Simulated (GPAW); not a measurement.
## Quasiparticle gap of CdSe (F-43m) in GPAW

Wanted: ground state, empty states, screening and self-energy for CdSe (F-43m).

Main program and level: GPAW 26.7.0; PBE and many-body steps on it, plane waves.

**The experiments to reproduce.**

- Gap 1.69 ± 0.02 eV: direct gap from (alpha E)^2 extrapolation; spectroscopic ellipsometry; 300 K; film (fully relaxed MBE film, 304 nm) on GaAs(100) (“Band gap bowing of binary alloys: Experimental results compared to theoretical tight-binding supercell calculations for CdZnSe”, 2010, arxiv:1007.2297).

Report form: inputs, costs, results and the conclusion, without the logs.

## Step 1: Starting point

The structure is cubic, space group F-43m (No. 216). Conventional cell: a = 6.141 Å, b = 6.141 Å, c = 6.141 Å, α = 90.00°, β = 90.00°, γ = 90.00°. Nearest to Cd lie 4 Se at 2.66 Å. Se has 4 Cd at 2.66 Å nearest. Farther neighbours, and contacts between anions beyond the nearest, are not listed.

The cell and positions are those that the Materials Project relaxed with its own functionals (PBE, PBE+U or r2SCAN), kept fixed.

## Step 2: Ground state

This step: GPAW 26.7.0; DFT, PBE, plane waves, PAW.

The ground-state density comes first.

The input, run.py:

```python
import json
import numpy as np
from gpaw.mpi import world
from ase import Atoms
from gpaw import GPAW, PW, FermiDirac

atoms = Atoms(['Cd', 'Se'],
    cell=[[0.0000000000, 3.0702711986, 3.0702711986],
      [3.0702711986, 0.0000000000, 3.0702711986],
      [3.0702711986, 3.0702711986, 0.0000000000]],
    scaled_positions=[[0.0000000000, 0.0000000000, 0.0000000000],
      [0.7500000000, 0.7500000000, 0.7500000000]],
    pbc=(True, True, True))
calc = GPAW(mode=PW(450),
    xc='PBE',
    kpts={'size': (6, 6, 6), 'gamma': True},
    occupations=FermiDirac(0.001),
    nbands=-7,
    convergence={'density': 1e-6, 'bands': -3},
    maxiter=100,
    txt='gs.txt')
atoms.calc = calc
res = {'energy': atoms.get_potential_energy()}
kpts = calc.get_ibz_k_points()
res['kpts'] = kpts
res['eigenvalues'] = [calc.get_eigenvalues(kpt=k) for k in range(len(kpts))]
res['n_electrons'] = calc.get_number_of_electrons()
calc.write('gs.gpw')

if world.rank == 0:
    with open('result.json', 'w') as f:
        json.dump(res, f, default=lambda x: x.tolist())
```

On the command line:

```console
> mpirun -n 4 gpaw python run.py
```

Wall time 7.6 s (4 MPI ranks of Intel Xeon 6975P-C (Granite Rapids), shared host); peak memory 0.66 GiB; 29 s of CPU time.

Numbers from this step:

```
total energy               : -5.648 eV
gap                        : 0.5427 eV
k of the valence top       : 0, 0, 0
k of the conduction bottom : 0, 0, 0
least direct gap           : 0.5427 eV
```

The gap is direct, at Γ.

## Step 3: Bands along the symmetry lines

The cheap functional maps the bands first; the places of the edges decide which points the dearer methods must see.

The input, run.py:

```python
import json
import numpy as np
from gpaw.mpi import world
from gpaw import GPAW

path = [[0.000000, 0.000000, 0.000000],
    [-0.062500, -0.062500, 0.000000],
    [-0.125000, -0.125000, 0.000000],
    [-0.187500, -0.187500, 0.000000],
    [-0.250000, -0.250000, 0.000000],
    [-0.312500, -0.312500, 0.000000],
    [-0.375000, -0.375000, 0.000000],
    [-0.437500, -0.437500, 0.000000],
    [-0.500000, -0.500000, 0.000000],
    [-0.484375, -0.484375, 0.031250],
    [-0.468750, -0.468750, 0.062500],
    [-0.453125, -0.453125, 0.093750],
    [-0.437500, -0.437500, 0.125000],
    [-0.421875, -0.421875, 0.156250],
    [-0.406250, -0.406250, 0.187500],
    [-0.390625, -0.390625, 0.218750],
    [-0.375000, -0.375000, 0.250000],
    [-0.375000, 0.000000, 0.375000],
    [-0.328125, 0.000000, 0.328125],
    [-0.281250, 0.000000, 0.281250],
    [-0.234375, 0.000000, 0.234375],
    [-0.187500, 0.000000, 0.187500],
    [-0.140625, 0.000000, 0.140625],
    [-0.093750, 0.000000, 0.093750],
    [-0.046875, 0.000000, 0.046875],
    [0.000000, 0.000000, 0.000000],
    [0.000000, 0.000000, 0.062500],
    [0.000000, 0.000000, 0.125000],
    [0.000000, 0.000000, 0.187500],
    [0.000000, 0.000000, 0.250000],
    [0.000000, 0.000000, 0.312500],
    [0.000000, 0.000000, 0.375000],
    [0.000000, 0.000000, 0.437500],
    [0.000000, 0.000000, 0.500000],
    [-0.062500, -0.031250, 0.468750],
    [-0.125000, -0.062500, 0.437500],
    [-0.187500, -0.093750, 0.406250],
    [-0.250000, -0.125000, 0.375000],
    [-0.312500, -0.156250, 0.343750],
    [-0.375000, -0.187500, 0.312500],
    [-0.437500, -0.218750, 0.281250],
    [-0.500000, -0.250000, 0.250000],
    [-0.500000, -0.281250, 0.218750],
    [-0.500000, -0.312500, 0.187500],
    [-0.500000, -0.343750, 0.156250],
    [-0.500000, -0.375000, 0.125000],
    [-0.500000, -0.406250, 0.093750],
    [-0.500000, -0.437500, 0.062500],
    [-0.500000, -0.468750, 0.031250],
    [-0.500000, -0.500000, 0.000000]]
calc = GPAW('gs.gpw').fixed_density(kpts=path,
    symmetry='off',
    nbands=19,
    convergence={'bands': 15},
    txt='bands.txt')
res = {}
kpts = calc.get_ibz_k_points()
res['kpts'] = kpts
res['eigenvalues'] = [calc.get_eigenvalues(kpt=k) for k in range(len(kpts))]
res['n_electrons'] = calc.get_number_of_electrons()

if world.rank == 0:
    with open('result.json', 'w') as f:
        json.dump(res, f, default=lambda x: x.tolist())
```

On the command line:

```console
> mpirun -n 4 gpaw python run.py
```

Wall time 11 s (4 MPI ranks); peak memory 0.71 GiB.

Read from the output:

```yaml
gap: 0.5427 eV
k_of_the_valence_top: 0, 0, 0
k_of_the_conduction_bottom: 0, 0, 0
least_direct_gap: 0.5427 eV
```

The gap is 0.543 eV, as in the run before at this level.

The electronic bands at the labelled points (eV, zero at the top of the highest filled band):

| point | band 6 | band 7 | band 8 | band 9 | band 10 | band 11 | band 12 | band 13 |
| --- | --- | --- | --- | --- | --- | --- | --- | --- |
| Γ | -7.45 | 0.00 | 0.00 | 0.00 | 0.54 | 5.91 | 5.91 | 5.91 |
| halfway | -7.43 | -2.51 | -0.99 | -0.99 | 3.21 | 4.22 | 7.56 | 7.56 |
| X | -7.12 | -3.96 | -1.77 | -1.77 | 3.19 | 3.73 | 8.95 | 10.02 |
| halfway | -7.08 | -3.93 | -2.03 | -1.69 | 3.44 | 4.09 | 8.64 | 9.44 |
| U | -7.03 | -3.89 | -2.41 | -1.45 | 3.71 | 5.08 | 8.19 | 8.50 |
| jump to K | -7.03 | -3.89 | -2.41 | -1.45 | 3.71 | 5.08 | 8.19 | 8.50 |
| halfway | -7.41 | -2.87 | -1.33 | -0.41 | 3.07 | 5.64 | 6.33 | 6.61 |
| Γ | -7.45 | 0.00 | 0.00 | 0.00 | 0.54 | 5.91 | 5.91 | 5.91 |
| halfway | -7.45 | -2.59 | -0.38 | -0.38 | 2.23 | 5.90 | 6.42 | 6.42 |
| L | -7.18 | -4.23 | -0.72 | -0.72 | 2.35 | 6.43 | 6.43 | 7.32 |
| halfway | -7.09 | -4.00 | -1.90 | -1.17 | 3.78 | 5.47 | 6.75 | 7.92 |
| W | -7.00 | -3.86 | -2.13 | -2.11 | 4.90 | 5.22 | 6.40 | 7.60 |
| halfway | -7.05 | -3.91 | -1.95 | -1.95 | 3.90 | 4.24 | 8.27 | 8.33 |
| X | -7.12 | -3.96 | -1.77 | -1.77 | 3.19 | 3.73 | 8.95 | 10.02 |

## Step 4: Empty states on the mesh, 4×4×4 mesh, 692 bands

The sums over transitions need many empty states on a uniform mesh; this step solves for them.

The input, run.py:

```python
import json
import numpy as np
from gpaw.mpi import world
from gpaw import GPAW

calc = GPAW('gs.gpw').fixed_density(kpts={'size': (4, 4, 4), 'gamma': True},
    parallel={'domain': 1, 'band': 1},
    txt='nscf.txt')
calc.diagonalize_full_hamiltonian(nbands=692)
calc.write('full.gpw', mode='all')
res = {}
kpts = calc.get_ibz_k_points()
res['kpts'] = kpts
res['eigenvalues'] = [calc.get_eigenvalues(kpt=k) for k in range(len(kpts))]
res['n_electrons'] = calc.get_number_of_electrons()

if world.rank == 0:
    with open('result.json', 'w') as f:
        json.dump(res, f, default=lambda x: x.tolist())
```

On the command line:

```console
> mpirun -n 4 gpaw python run.py
```

Run time: 12 s. Hardware: 4 MPI ranks; peak memory 1.2 GiB; 45 s of CPU time.

Read from the output:

```
gap                                                           : 0.5427 eV
k of the valence top                                          : 0, 0, 0
k of the conduction bottom                                    : 0, 0, 0
least direct gap                                              : 0.5427 eV
k points computed                                             : 8
lowest point of the top converged band, above the valence top : 289.1974 eV
```

On this mesh the gap is 0.543 eV.

## Step 5: Screening and self-energy, 4×4×4 mesh, 317 bands, screening to 180 eV

Now the one-shot GW correction: screening in the RPA, then the self-energy of the levels asked for.

This step: G0W0 on PBE, plane waves, PAW.

The input, run.py:

```python
import json
import numpy as np
from gpaw.mpi import world
from gpaw.response.g0w0 import G0W0

gw = G0W0('full.gpw',
    filename='gw',
    kpts=[0],
    bands=(7, 11),
    ecut=180,
    nbands=317,
    integrate_gamma='WS',
    ppa=True)
gw.calculate()
res = {mode: {k: v for k, v in r.items() if k != 'sigma_eskwn'}
       for mode, r in gw.all_results.items()}

if world.rank == 0:
    with open('result.json', 'w') as f:
        json.dump(res, f, default=lambda x: x.tolist())
```

On the command line:

```console
> mpirun -n 4 gpaw python run.py
```

The job ended after 2.3 min (4 MPI ranks; peak memory 1.5 GiB; 9.4 min of CPU time).

This step gave:

```
G0W0 gap on the mesh                         : 1.299 eV
least direct G0W0 gap on the computed points : 1.299 eV
Z at the valence top                         : 0.7840
Z at the conduction bottom                   : 0.8064
starting gap on the mesh                     : 0.5427 eV
k of the valence top                         : 0, 0, 0
k of the conduction bottom                   : 0, 0, 0
```

The gap on the mesh goes from 0.54 eV to 1.30 eV, a correction of +0.76 eV.

Limits: finite bands, cutoff and mesh; no spin-orbit coupling; coarse k mesh. v1 is the top filled band, c1 the lowest empty one. The levels before and after the correction (eV, zero at the valence-band top of each column):

|  | conduction bottom | valence top |
| --- | --- | --- |
| Kohn-Sham | 0.54 | 0.00 |
| G0W0 | 1.30 | 0.00 |

|  | level | energy (eV) |
| --- | --- | --- |
| Kohn-Sham | Γ v2-v1 | 0.000 |
| Kohn-Sham | Γ c1 | 0.543 |
| Kohn-Sham | Γ c2 | 5.909 |
| G0W0 | Γ v2-v1 | 0.000 |
| G0W0 | Γ c1 | 1.299 |
| G0W0 | Γ c2 | 6.708 |

## Step 6: Where the time went

Times are wall times on 4 MPI ranks of Intel Xeon 6975P-C (Granite Rapids), shared host, good to a factor of about two.

| step | time | share | memory (GiB) |
| --- | --- | --- | --- |
| ground state | 7.6 s | 4 % | 0.66 |
| bands along the symmetry lines | 11 s | 6 % | 0.71 |
| empty states on the mesh | 12 s | 7 % | 1.2 |
| screening and self-energy | 2.3 min | 83 % | 1.5 |

## Step 7: What came out

```
PBE gap              : 0.54 eV, direct
G0W0 gap on the mesh : 1.30 eV
GW settings          : 4×4×4 mesh, 317 bands, screening to 180 eV, Godby-Needs plasmon pole
known limits         : short of the basis limit; no spin-orbit coupling; coarse k mesh
```

What this shows: G0W0 moves the gap on the mesh from 0.54 eV to 1.30 eV (+0.76 eV), with Z of 0.78 and 0.81 at the edges. The dearest step here is «screening and self-energy». Against experiment, by G0W0@PBE: the direct gap of 1.30 eV lies −0.39 eV from the measured 1.69 ± 0.02 eV (direct, 300 K, on GaAs(100), 2010). An exciton line or allowed optical edge lies below the quasiparticle gap by the binding energy; a forbidden edge can push the onset above it. The calculation has static nuclei and no excitons; a measured gap holds zero-point and thermal motion, which mostly lowers it. Against the values above the computed gap that would widen the miss. A likelier cause is the start: a gap of 0.54 eV screens too strongly, and one shot does not repair it. Bands and cutoff are finite, so the gap stands short of the basis limit, usually by up to a few tenths of an eV; the mesh is an error of its own. In this program the long-wavelength screening can come out low in d oxides and layered crystals. The 4×4×4 mesh is coarse for this cell, which bears on the long-range parts of exchange and screening. The many-body steps are scalar-relativistic: spin-orbit coupling is not in them.

[Long decimals in the printed logs are rounded to 6 places.]

[Logs are printed without paths, hosts, clocks, repeated set-up lines and the standing remarks that a program may print on its own settings, such as how far it seeks lower states.]

[Paths, hosts, dates, memory and timing lines, banners, echoed tables and standing remarks are left out of the program output; an unnamed-code launch command may be rebuilt from the run's recorded settings. Measured values are a selection of at most five: reports struck by readers or far from the other reports are left out. None is set beside runs whose start may be inverted or whose files or cutoffs have a known fault.]

[Runs of the session that timed out or met a known fault of the program may be left out.]

[Hosts, paths, dates, database ids (printed as entryN), source tags and the programs' standing remarks are cut or masked in the printed files.]

[Where the starting crystal was built by hand or by swapping elements, it need not be the compound's stable phase.]
